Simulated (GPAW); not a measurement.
Consider BaVO3 (Pm-3m).

```cif
data_structure
_symmetry_space_group_name_H-M 'P 1'
_symmetry_Int_Tables_number 1
_cell_length_a 3.9825
_cell_length_b 3.9825
_cell_length_c 3.9825
_cell_angle_alpha 90.000
_cell_angle_beta 90.000
_cell_angle_gamma 90.000
_cell_volume 63.16
loop_
_atom_site_label
_atom_site_type_symbol
_atom_site_fract_x
_atom_site_fract_y
_atom_site_fract_z
_atom_site_occupancy
Ba1 Ba 0.00000 0.00000 0.00000 1
V2 V 0.50000 0.50000 0.50000 1
O3 O 0.50000 0.50000 0.00000 1
O4 O 0.00000 0.50000 0.50000 1
O5 O 0.50000 0.00000 0.50000 1
```

Absorber: atom 2, with 6 O at 1.99 Å (octahedral, site symmetry m-3m). Method: GPAW, LDA + U (V 4 eV), excited-electron core hole (neutral cell), 20-atom cell with 6.9 Å between holes, 3×3×3 k points, dipole transitions, Gaussian full width 1.01 eV up to 4 eV, rising linearly to 3.5 eV at 25 eV.

What does the V K edge look like?

Main maxima up to 30 eV above the zero (height): 4.1 eV (0.37), 15.9 eV (2.76), 19.7 eV (2.51) and 25.7 eV (2.25). A K edge sees empty p states. The first eV above the zero hold little dipole weight, as the lowest empty bands are of d character; the main edge, of 4p character, rises through 0.6 near 12 eV above the zero. 

The V K spectrum (energy from the lowest empty level; intensity scaled to a mean of 1 over the first 20 eV):

```
E (eV)  intensity
 -2.00       0.00
 -1.25       0.00
 -0.50       0.00
  0.25       0.00
  1.00       0.00
  1.75       0.04
  2.50       0.16
  3.25       0.26
  4.00       0.37
  4.75       0.29
  5.50       0.15
  6.25       0.10
  7.00       0.14
  7.75       0.18
  8.50       0.18
  9.25       0.15
 10.00       0.14
 10.75       0.20
 11.50       0.34
 12.25       0.85
 13.00       1.66
 13.75       2.25
 14.50       2.48
 15.25       2.66
 16.00       2.76
 16.75       2.52
 17.50       2.18
 18.25       2.15
 19.00       2.38
 19.75       2.51
 20.50       2.36
 21.25       2.07
 22.00       1.87
 22.75       1.87
 23.50       1.99
 24.25       2.13
 25.00       2.22
 25.75       2.25
 26.50       2.22
 27.25       2.15
 28.00       2.04
 28.75       1.88
 29.50       1.68
 30.25       1.50
 31.00       1.40
 31.75       1.37
```

The hole lies in one spin channel, while the script sums the empty states of both and takes the lower zero; where the two channels are split, this blurs and shifts the curve. The unit cell's mesh shows no gap over 0.35 eV. That is right for a metallic compound; for a small-gap or correlated insulator it would be the fault of the functional or of the assumed magnetic order, and the hole would be screened too well. Quadrupole 1s→3d transitions, which feed the pre-edge, are not in the dipole spectrum. The spins start ferromagnetically in a simple order, which needn't be the measured one; gap and edge can depend on it. The mesh is coarse (0.37 Å⁻¹ between points), so small maxima may be mesh ripples. Lifetime broadening is put in by hand, and intensities beyond about 20 eV depend on it and on the partial waves. The structure is a computed Materials Project entry and may be a hypothetical form.

What the underlying runs cost (GPAW, LDA+U, spin-polarised, BaVO3, cutoff 500 eV), all on 4 MPI ranks of Arm Neoverse V2, shared host:

| run | atoms | k-mesh | spectrum's k-mesh | empty bands | core hole | wall time |
| --- | --- | --- | --- | --- | --- | --- |
| SCF | 5 | 6×6×6 | – | – | – | 31 s |
| core-level spectrum | 20 | 3×3×3 | 3×3×3 | 173 | XCH | 7.1 min |

[Banner, clock and machine lines of the logs are left out without a mark of their own.]

[Logs are printed without paths, hosts, clocks, repeated set-up lines and the standing remarks that a program may print on its own settings, such as how far it seeks lower states.]

[Hosts, paths, dates, database ids (printed as entryN), source tags and the programs' standing remarks are cut or masked in the printed files.]

[Lists of maxima count a maximum above −3 eV only where it reaches 4 % of the highest in the window and stands out from its surroundings by 2 % of it (1.5 % where it reaches 55 %); shoulders and weaker maxima are passed over, and of the rest the first, up to two pre-edge ones and the few strongest are named.]
